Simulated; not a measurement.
Entries from a set of simulations; values are calculated unless marked as measured.

### Co2CuS4 (Carrollite): which magnetic order is lowest

It takes space group Fd-3m (No. 227, cubic). The conventional cell has a = 9.464 Å, b = 9.464 Å, c = 9.464 Å, α = 90.00°, β = 90.00°, γ = 90.00°. Co has 6 S at 2.30 Å nearest. Cu has 4 S at 2.16 Å nearest. Nearest to S lie 1 Cu at 2.16 Å and 3 Co at 2.30 Å. Farther neighbours and most contacts between anions are not listed.

* method: PBE with U = 3.5 eV on Co d and U = 6 eV on Cu d; plane-wave spin-polarised DFT, collinear, default PAW files, self-consistent single point (and 1 further level or step)
* program: unnamed code
* settings of one run: cutoff 420 eV, 4×4×4 k-mesh, Fermi-Dirac occupations, smearing width 0.1 eV, start orbitals atoms
* cost: 2 runs, 6.4 min in all on 4 threads of Arm Neoverse V2, shared host (the runs of this entry)
* notes: The program’s warnings: filled band counts differ across k points and seeded moment not kept. Functional: PBE with U = 3.5 eV on Co d and U = 6 eV on Cu d. The cell is a database entry; whether it is the phase that this substance takes at low temperature was not checked, so the results belong to this structure alone. This state has no gap, for one spin at least. Whether the real crystal is a metal was not checked: correlation or a distortion that this level or cell lacks can open a gap in such compounds, and a U can create order in a metal.
* lowest state found: non-magnetic
* starts that kept a moment: 0 of 2

None of the 2 starts keeps a moment, so these runs find no magnetism at this level; orders in larger cells may still exist. The runs' energies spread over under 0.001 meV an atom.

[Hosts, paths, dates, database ids (printed as entryN), source tags and the programs' standing remarks are cut or masked in the printed files.]

[Where a cell is said to come from a database of computed structures, the database is the Materials Project.]
